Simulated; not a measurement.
# SrHg (Pm-3m): from the cell to its phonons, part 2 of 2

Task: relax SrHg (Pm-3m), then find its harmonic phonons.

DFT PBEsol, scalar-relativistic, plane waves, PAW; PAW set soft_1.

So far. Step 3 (Tight relaxation): The forces vanish by symmetry and the pressure is 0.000 GPa, within the tolerances set. The cell now holds 30.07 Å³/atom. The relaxed cell has a = 3.918 Å (conventional setting).

### Step 4. Modes at Γ

The zone centre comes first: it holds the modes that light can see, as far as symmetry allows. No field response is asked, since the mesh shows no gap.

The input, input.yaml:

```yaml
crystal:
  lattice:
    - [3.9180003501, 0.0, 0.0]
    - [0.0, 3.9180003501, 0.0]
    - [0.0, 0.0, 3.9180003501]
  atoms:
    - { symbol: Sr, position: [0.5, 0.5, 0.5] }
    - { symbol: Hg, position: [0.0, 0.0, 0.0] }
kpoints:
  mp_grid: { grid: [12, 12, 12] }
hamiltonian:
  xc: pbesol
  pseudopotentials: { kind: paw, paw: { folder: soft_1 }, xc_functional: pbe }
scf:
  occupations: { method: methfessel_paxton, width: 0.2 }
output:
  eigenvalues: true
phonons:
  method: dfpt
```

Run with:

```sh
$ dft run input.yaml --threads 4 --pin off --max-ram 10240MiB --backend cpu --events-out ev --progress --plain --runs-dir out
```

Numbers of over 12 decimals in the logs are rounded to 6 here.

What it wrote:

```text
[...]
Crystal: 2 atoms, lattice volume = 60.144 Å³
Basis set: ecut = 420 eV, 1189 PW (Γ), exchange–correlation on 54×54×54 points (8 copies of the dense FFT grid, shifted against one another)
Bands: 19, of which v1, the nominal top of the filled ones, is band 15 counted from 1 (14 counted from 0)
Symmetry: 48 space group operations
k-points: 196 of 1728 (irreducible under 8 space group operations, time reversal used)
[...]
SCF iter   1: F=—  HF=-17166.026189 eV  |F-HF|=—  |Δ(HF+E_count)|=         —  Δρ=9.07e-2  dr2=9.30e0  ethr=3.10e-3  ⟨swp⟩=7.2  Hψ=22081  notcnv=0
[...]
SCF iter  11: F=-17163.357529 eV  HF=-17163.357529 eV  |F-HF|=3.64e-12  |Δ(HF+E_count)|=    0.00e0  S|Δr|=    0.00e0  Δρ=5.49e-8  dr2=1.53e-12  ethr=1.00e-12  ⟨swp⟩=8.6  Hψ=21559  notcnv=0
SCF 1 converged in 11 iterations: F = -17163.357529 eV  dr2 = 1.53e-12
[...]
DFPT response loops at Γ: preconditioner auto → Kerker (q_TF=auto, 2.430 Å⁻¹) (partly filled bands, converged f_vac=0.000); β = 1.00, the filter's whole step (`scf.mixing.beta` (0.50) is not read by the response loops under this deck's `scf.mixing.preconditioner`; to damp them name `kerker` or `kerker_dos`, under which they read `scf.mixing.beta`, and type it under 1.00, their step now; both keys bind the ground state too); Broyden in place of MSR1
SCF converged after 11 iterations
[...]
Free energy (F): -17163.357529 eV
[...]
Internal energy: -17163.353270 eV  (E = F + TS)
E sigma→0 (E₀):  -17163.356464 eV
Entropy (-TS):   -0.004259 eV (-2.130 meV/atom)
Fermi energy:    10.762237 eV
Step filling:    the computed levels leave a gap of 0.0000 eV = 0.0 smearing widths at the electron count; against every level under it full and every level over it empty, smearing changes F+E_penalty+E_count by -2.677 meV and its σ→0 estimate by -1.612 meV
[...]
--- Band table (eV; the first three rows and the last of 196) ---
  k-point 0: bands = [... 11 lower, 3.7460, 3.7460, 3.8327, 12.3762, 12.3762, 14.9735, 14.9735, 14.9735]
  k-point 1: bands = [... 11 lower, 3.7415, 3.7480, 3.9199, 12.2423, 12.3788, 14.6264, 14.6817, 14.6817]
  k-point 2: bands = [... 11 lower, 3.7292, 3.7536, 4.1805, 11.6557, 12.3861, 14.1692, 14.1692, 14.4266]
  k-point 195: bands = [... 11 lower, 4.0067, 4.0067, 8.3313, 9.8101, 9.8101, 9.8101, 16.2132, 16.2132]
--- Phonons (Γ-DFPT): 2 representative perturbations + reference, on 196 of 1728 k-points (Σ response iterations 6) ---
  k mesh reduced under 8 symmetry operations, with k and −k counted as one. Each operation leaves every solved perturbation unchanged. A smaller set is not used because it would not reduce the number of displacements times k-points to solve
  ASR residual: 4.234e-5 → 0.000e0 eV/Å²; symmetrization residual: 2.680e-5 eV/Å²
  ASR residual per site (eV/Å²): 4.23e-5 4.04e-6
  Γ frequencies (cm⁻¹): 0.00 0.00 0.00 90.53 90.53 90.53
  non-analytic LO–TO correction: not included (Born effective charges unavailable; polar crystals: no LO–TO splitting at Γ)
```

Elapsed: 18 s, on 4 threads of Arm Neoverse V1, shared host; peak memory 0.8 GiB.

This step gave:

| Property | Result |
| --- | --- |
| sum-rule residual before enforcement | 4.23e-5 eV/Å² |
| point group | m-3m |
| highest optical mode at the zone centre (no LO-TO term) | 90.53 cm⁻¹ |
| lowest optical zone-centre mode | 90.53 cm⁻¹ |

Patterns of degenerate modes are one choice out of their space. The modes at Γ (shares of kinetic energy by element, %):

```csv
mode,frequency (cm⁻¹),symmetry,Sr %,Hg %
1,0.0,acoustic,30,70
2,0.0,acoustic,30,70
3,0.0,acoustic,30,70
4,90.5,T1u,70,30
5,90.5,T1u,70,30
6,90.5,T1u,70,30
```

Displacements in mode 4 (90.5 cm⁻¹), the largest set to 1:
```
Sr1  0.00  0.00  1.00
Hg2  0.00  0.00 -0.44
```

Before it was imposed, the acoustic sum rule was missed by 4.2e-5 eV/Å². Small misses are needed for a sound result but don't prove that mesh and cutoff are converged. The lowest optical mode is real, 90.5 cm⁻¹.

### Step 5. Phonons on a q mesh

Stability and thermal properties need the whole zone. Linear response on a 4×4×4 q mesh gives force constants as far as a supercell of that size would.

Changes to input.yaml since step 4:

```diff
@@ -19 +19,8 @@
   method: dfpt
+  qmesh: [4, 4, 4]
+  temperatures: { t_max: 1000, t_step: 50 }
+  qpath:
+    path:
+      - [[0.0, 0.0, 0.0], [0.0, 0.5, 0.0], [0.5, 0.5, 0.0], [0.0, 0.0, 0.0], [0.5, 0.5, 0.5], [0.0, 0.5, 0.0]]
+      - [[0.5, 0.5, 0.5], [0.5, 0.5, 0.0]]
+    npoints: 10
```

What it wrote:

```text
[...]
Crystal: 2 atoms, lattice volume = 60.144 Å³
Basis set: ecut = 420 eV, 1189 PW (Γ), exchange–correlation on 54×54×54 points (8 copies of the dense FFT grid, shifted against one another)
Bands: 19, of which v1, the nominal top of the filled ones, is band 15 counted from 1 (14 counted from 0)
Symmetry: 48 space group operations
k-points: 84 of 1728
[...]
SCF iter   1: F=—  HF=-17166.026288 eV  |F-HF|=—  |Δ(HF+E_count)|=         —  Δρ=9.07e-2  dr2=9.31e0  ethr=3.10e-3  ⟨swp⟩=7.2  Hψ=9403  notcnv=0
[...]
SCF iter  11: F=-17163.357529 eV  HF=-17163.357529 eV  |F-HF|=0.00e0  |Δ(HF+E_count)|=  1.09e-11  S|Δr|=    0.00e0  Δρ=5.46e-8  dr2=1.51e-12  ethr=1.00e-12  ⟨swp⟩=8.7  Hψ=9275  notcnv=0
SCF 1 converged in 11 iterations: F = -17163.357529 eV  dr2 = 1.51e-12
[...]
SCF iter   6: F=-17163.357529 eV  HF=-17163.357529 eV  |F-HF|=0.00e0  |Δ(HF+E_count)|=  7.28e-12  S|Δr|=    0.00e0  Δρ=1.56e-7  dr2=6.87e-12  ethr=1.00e-12  ⟨swp⟩=3.2  Hψ=3432  notcnv=0
SCF 2 converged in 6 iterations: F = -17163.357529 eV  dr2 = 6.87e-12
phonons: the bands overlap, so this run is a metal and interpolates without the dipole-dipole term. If the crystal is really an insulator or semiconductor, its LO-TO splitting is missing
NSCF: frozen V_eff on 84 k-points
[...]
DFPT response loops at q = (0, 0, 0) (fractional): preconditioner auto → Kerker (q_TF=auto, 2.430 Å⁻¹) (partly filled bands, converged f_vac=0.000); β = 1.00, the filter's whole step (`scf.mixing.beta` (0.50) is not read by the response loops under this deck's `scf.mixing.preconditioner`; to damp them name `kerker` or `kerker_dos`, under which they read `scf.mixing.beta`, and type it under 1.00, their step now; both keys bind the ground state too); Broyden in place of MSR1
[...]
SCF converged after 11 iterations
[...]
Free energy (F): -17163.357529 eV
[...]
Internal energy: -17163.353270 eV  (E = F + TS)
E sigma→0 (E₀):  -17163.356464 eV
Entropy (-TS):   -0.004259 eV (-2.130 meV/atom)
Fermi energy:    10.762237 eV
[...]
--- Band table (eV; the first three rows and the last of 84) ---
  k-point 0: bands = [... 11 lower, 3.7460, 3.7460, 3.8327, 12.3762, 12.3762, 14.9735, 14.9735, 14.9735]
  k-point 1: bands = [... 11 lower, 3.7415, 3.7480, 3.9199, 12.2423, 12.3788, 14.6264, 14.6817, 14.6817]
  k-point 2: bands = [... 11 lower, 3.7292, 3.7536, 4.1805, 11.6557, 12.3861, 14.1692, 14.1692, 14.4266]
  k-point 83: bands = [... 11 lower, 4.0067, 4.0067, 8.3313, 9.8101, 9.8101, 9.8101, 16.2132, 16.2132]
--- Phonons (Γ-DFPT): 2 representative perturbations + reference (Σ response iterations 6) ---
  ASR residual: 3.028e-5 → 0.000e0 eV/Å²; symmetrization residual: 2.461e-5 eV/Å²
  ASR residual per site (eV/Å²): 3.03e-5 3.35e-6
  Γ frequencies (cm⁻¹): 0.00 0.00 0.00 90.53 90.53 90.53
--- Phonons (arbitrary-q DFPT): 10 irreducible q on the 4×4×4 mesh ---
  q = [0.0000, 0.0000, 0.0000] (star 1, of the zone-centre solve; hermiticity 2.68e-5, symmetrization 6.24e-12): -0.00 0.00 0.00 90.53 90.53 90.53
  q = [0.0000, 0.0000, 0.2500] (star 6, 4 solved perturbations in 1848 linear systems a pass and spin channel, the states on 588 of 1728 k-point pairs; hermiticity 2.68e-5, symmetrization 4.16e-12): 33.68 33.68 43.24 86.04 86.04 101.26
[...]
q = [0.0000, 0.2500, -0.5000] (star 12, 6 solved perturbations on 588 of 1728 k-point pairs; hermiticity 2.01e-5, symmetrization 1.69e-13): 37.32 43.82 51.21 74.31 102.72 116.17
[...]
sum rule: each row above includes the acoustic sum rule's correction from the zone centre's row sums; it moved no ω² by more than (0.31 cm⁻¹)²
  mesh force constants: q→R imaginary residual 2.01e-18; ASR residual 3.028e-5 → 0.000e0 eV/Å²; symmetrization residual 1.776e-15 eV/Å²
  interpolated dispersion: 62 rows × 6 modes
  density of states and harmonic sums: on the 16×16×16 q-mesh, interpolated from the force constants of a 4×4×4 supercell (no non-analytic term)
  largest difference from the sums on the solved wave vectors: F 1.60e-2 eV, S 1.99e-5 and C_V 3.98e-6 eV/K
  zero-point energy: 0.026311 eV/cell   skipped modes (ω ≤ 0): 3   left out of the sums: 1.22e-4 of the cell's modes: C_V's classical limit lies that fraction below 3 k_B per atom; for a crystal, a wire or a layer, F and S can be off by more, and a phonons.interpolated_qmesh denser along its periods is the remedy for the sampling
```

Wall time 8.8 min (4 threads); peak memory 2.4 GiB; 35 min of CPU time.

This step gave:

```yaml
sum_rule_residual_before_enforcement: 3.03e-5 eV/Å²
lowest_frequency_on_the_path: 0 cm⁻¹
highest_frequency_on_the_path_or_at_a_solved_wavevector: 119.6 cm⁻¹
mean_frequency: 70.7 cm⁻¹
debye_temperature_second_moment: 143 K
logarithmic_mean_frequency: 63.6 cm⁻¹
lowest_mode_on_the_q_mesh_acoustic_modes_at_gamma_apart: 30.14 cm⁻¹
zero_point_energy_per_atom: 13.16 meV
heat_capacity_at_300_k: 24.66 J/(mol atoms K)
vibrational_entropy_at_300_k: 54.69 J/(mol atoms K)
edges_of_the_widest_gap_between_branches_on_path_and_mesh: 51.7, 70.1 cm⁻¹
```

Frequencies (cm⁻¹) solved at each irreducible wavevector; negative means imaginary. Frequencies by wavevector, by row:

```csv
q in reciprocal lattice units,star,mode 1,mode 2,mode 3,mode 4,mode 5,mode 6
0 0 0,1,0,0,0,90.5,90.5,90.5
0 0 0.25,6,33.7,33.7,43.2,86,86,101.3
0 0 -0.5,3,50,51.1,51.1,78.9,78.9,115.1
0 0.25 0.25,12,30.1,42.7,50.8,81.2,101.6,101.9
0 0.25 -0.5,12,37.3,43.8,51.2,74.3,102.7,116.2
0 -0.5 -0.5,3,31.9,31.9,48.6,70.1,117.5,117.5
0.25 0.25 0.25,8,41.5,41.5,47.5,98.5,101.3,101.3
0.25 0.25 -0.5,12,35.6,41.9,50,98.5,101.6,116.5
0.25 -0.5 -0.5,6,39,39,46.5,96,118.5,118.5
-0.5 -0.5 -0.5,1,44.6,44.6,44.6,119.6,119.6,119.6
```

Interpolated from a 4×4×4 q mesh. Phonon branches along the path, in cm⁻¹:

```csv
point,branch 1,branch 2,branch 3,branch 4,branch 5,branch 6
Γ,0,0,0,90,90,90
halfway,34,34,43,86,86,101
X,50,51,51,79,79,115
halfway,37,44,51,74,103,116
M,32,32,49,70,118,118
halfway,30,43,51,81,102,102
Γ,0,0,0,90,90,90
halfway,42,42,48,98,101,101
R,45,45,45,120,120,120
halfway,36,42,50,98,102,116
X,50,51,51,79,79,115
jump to R,45,45,45,120,120,120
halfway,39,39,46,96,118,118
M,32,32,49,70,118,118
```

The phonon branches as a text plot (rows in cm⁻¹):

```
    117 |       **********                  *********************
    112 |      *     *   **                **    **        *
    107 |    **     *      **            ***      **
    102 |   *                *          ***        **       *
     97 |          *          *        **           **       *
     92 |***      *            *********             *
     87 |  **                  **   *                 *
     82 |    **  *           **                        **     *
     77 |      *****       **                            *     *
     72 |           *******                                     *
     67 |
     62 |
     57 |
     52 |      *******       **        *            ******
     47 |    **  ***  *******        ** *       ****  ***  ******
     42 |   * *   * *     *  * *        ************** *  ***
     37 |    *     ***   *    *     *  *   *       ****      **
     32 |  **        *********  *                              **
     27 |                     **     **
     22 | **                   *   **
     17 |                       **
     12 |**                      * *
      7 |*                       *
      2 |                         *
         Γ      X      M          Γ            R        X|R     M
```

The phonon density of states has structure finer than the step of the table below, so its rows give means over 5 cm⁻¹, whole bins alone (the curve runs from 0.5 to 120 cm⁻¹). Peaks (cm⁻¹: height): 35.5: 0.179, 50.5: 0.271, 115.5: 0.158.

Tetrahedra on a 16×16×16 mesh, mean over bins of 1 cm-1. Interpolated from a 4×4×4 q mesh. Table of phonon density of states by wavenumber; means over each step:

```csv
wavenumber (cm⁻¹),phonon density of states (1/cm⁻¹/cell)
5,1.7e-4
10,0.00116
15,0.00297
20,0.00613
25,0.0117
30,0.0275
35,0.130
40,0.124
45,0.119
50,0.177
55,5.0e-6
60,0
65,0
70,0.00350
75,0.0215
80,0.0464
85,0.0638
90,0.0712
95,0.0570
100,0.0561
105,0.0578
110,0.0731
115,0.130
```

The partial phonon density of states has structure finer than the step of the table below, so its rows give means over 5 cm⁻¹, whole bins alone (the curve runs from -10 to 133 cm⁻¹). Peaks (cm⁻¹: height): Hg 49.3: 0.175; Sr 88.8: 0.0644, 103.1: 0.0630, 115.7: 0.117.

Phonopy on the run's constants, 15x15x15 mesh, Gaussian sigma 2.0 cm-1. Interpolated from a 4×4×4 q mesh. The partial phonon density of states by wavenumber; means over each step; values in 1/cm⁻¹/cell:

```csv
wavenumber (cm⁻¹),Hg,Sr
-5,1.4e-5,5.1e-6
0,9.6e-5,4.1e-5
5,1.3e-4,5.4e-5
10,0.00111,4.6e-4
15,0.00218,8.5e-4
20,0.00499,0.00179
25,0.00956,0.00286
30,0.0327,0.00596
35,0.102,0.0126
40,0.114,0.00946
45,0.125,0.00612
50,0.146,0.00279
55,0.0192,1.8e-4
60,5.0e-5,0
65,3.0e-7,1.8e-4
70,6.7e-5,0.00602
75,7.9e-4,0.0225
80,0.00334,0.0422
85,0.00761,0.0533
90,0.00947,0.0600
95,0.00625,0.0528
100,0.00393,0.0494
105,0.00340,0.0544
110,0.00325,0.0755
115,0.00378,0.105
120,0.00119,0.0351
125,1.4e-5,6.8e-4
130,0,0
```

Second derivatives of the energy by pair, one row for each kind of neighbour of each atom listed. Each entry sums the pair over the periodic images of the supercell that the q mesh stands for, and in a polar crystal it holds the long-range dipole part too. Force constants by pair, by row:

```csv
atom,neighbour,distance (Å),third of the trace (eV/Å²),along the pair's line (eV/Å²)
Sr1,itself,0,3.082,–
Sr1,Hg,3.393,-0.2118,-0.6103
Sr1,Sr,3.918,-0.2024,-0.6117
Sr1,Sr,5.541,0.0104,0.0212
Sr1,Hg,6.497,-0.0073,-0.0163
Sr1,Sr,6.786,-0.0183,-0.0776
Hg2,itself,0,1.741,–
Hg2,Sr,3.393,-0.2118,-0.6103
Hg2,Hg,3.918,0.0512,0.0883
Hg2,Hg,5.541,-0.0062,-0.0125
Hg2,Sr,6.497,-0.0073,-0.0163
Hg2,Hg,6.786,-0.011,-0.0453
```

Harmonic thermodynamic functions per atom, from the density of states. Interpolated from a 4×4×4 q mesh. Thermodynamic functions, by row:

```csv
T (K),F_vib (meV/atom),S (J/mol-atom/K),C_V (J/mol-atom/K)
0,13.16,0,0
50,10.32,14.18,17.61
100,-0.98,28.37,22.61
200,-39.75,44.75,24.31
300,-91.62,54.69,24.66
400,-152.2,61.8,24.78
500,-219.2,67.34,24.84
600,-291.4,71.87,24.87
700,-367.9,75.71,24.89
800,-448.2,79.03,24.9
900,-531.6,81.97,24.91
1000,-618,84.59,24.91
```

Harmonic mean-square displacement, third of the trace. Interpolated from a 4×4×4 q mesh. Mean square displacements, by row:

```csv
T (K),Sr1 U_eq (Å²),Hg2 U_eq (Å²)
0,0.00223,0.00199
100,0.00504,0.00733
300,0.01392,0.02147
600,0.02761,0.04284
```

Symmetry leaves 10 wavevectors to solve. The lowest mode among them, the acoustic zeros apart, lies at q = (0, 0.25, 0.25) and is real, 30.1 cm⁻¹.

### Step 6. Isotope substitution

An isotope changes the mass and not the force constants, so no new electronic calculation is needed; the shifts show which modes move this element.

The same force constants with the mass of Sr changed from 87.620 to 85.909 u (phonopy, no LO-TO term). Both lists are sorted by frequency; levels can cross, so a row need not hold one and the same mode. Modes under 3 cm⁻¹ are left out. Isotope shifts, by row:

```csv
q,rank,natural mass (cm⁻¹),changed mass (cm⁻¹)
0 0 0,4,90.53,91.15
0 0 0,5,90.53,91.15
0 0 0,6,90.53,91.15
0 0 0.25,1,33.68,33.76
0 0 0.25,2,33.68,33.76
0 0 0.25,3,43.24,43.27
0 0 0.25,4,86.04,86.7
0 0 0.25,5,86.04,86.7
0 0 0.25,6,101.3,102.2
0 0 -0.5,1,50.02,50.02
0 0 -0.5,2,51.1,51.1
0 0 -0.5,3,51.1,51.1
0 0 -0.5,4,78.91,79.69
0 0 -0.5,5,78.91,79.69
0 0 -0.5,6,115.1,116.2
0 0.25 0.25,1,30.14,30.18
0 0.25 0.25,2,42.69,42.76
0 0.25 0.25,3,50.82,50.82
0 0.25 0.25,4,81.23,81.9
0 0.25 0.25,5,101.6,102.5
0 0.25 0.25,6,101.9,102.9
```

A mode of this element alone would shift by +0.99 %. The highest zone-centre frequency without the field goes from 90.5 to 91.2 cm⁻¹ (+0.7 %). The product of the frequency ratios over all optical modes at Γ is 1.021; the product rule, (m/m′)^(3k/2) (M′/M)^(3/2) with k = 1 such atoms and M the mass of the cell, gives 1.021.

### Step 7. What came out

| Item | Value |
| --- | --- |
| space group after relaxation (within 0.01 Å) | Pm-3m |
| volume per atom | 30.1 Å³ |
| electronic character | no gap on this mesh |
| highest optical mode at the zone centre (no LO-TO term) | 90.5 cm⁻¹ |
| lowest optical zone-centre mode | 90.5 cm⁻¹ |
| lowest mode on the q mesh (acoustic modes at Γ apart) | 30.1 cm⁻¹ |
| highest frequency on the path or at a solved wavevector | 120 cm⁻¹ |
| zero-point energy per atom | 13.2 meV |
| heat capacity at 300 K | 24.7 J/(mol atoms K) |
| vibrational entropy at 300 K | 54.7 J/(mol atoms K) |
| Debye temperature (second moment) | 143 K |
| imaginary modes on the 4×4×4 q mesh | none |

In words: The structure is a minimum as far as tested: no mode is imaginary at the 10 irreducible wavevectors of the 4×4×4 mesh, and the softest away from the acoustic zeros lies at 30 cm⁻¹. The optical modes at Γ form one degenerate level at 91 cm⁻¹. The highest mode in this list at Γ, 90.5 cm⁻¹, has its largest share on Sr (70 % of the kinetic energy). On the path and the mesh, the widest gap between branches runs from 52 to 70 cm⁻¹. With no gap, or one that is small against the smearing, the frequencies hang on the k mesh and the smearing, most of all near Kohn anomalies. Spin-orbit coupling is left out, which can matter for the heavy elements here. The PAW files were made for PBE and serve the other functionals too. These are harmonic frequencies at zero temperature: anharmonic shifts, linewidths and thermal expansion are left out.

[Logs are printed without paths, hosts, clocks, repeated set-up lines and the standing remarks that a program may print on its own settings, such as how far it seeks lower states.]

[Hosts, paths, dates, database ids (printed as entryN), source tags and the programs' standing remarks are cut or masked in the printed files.]
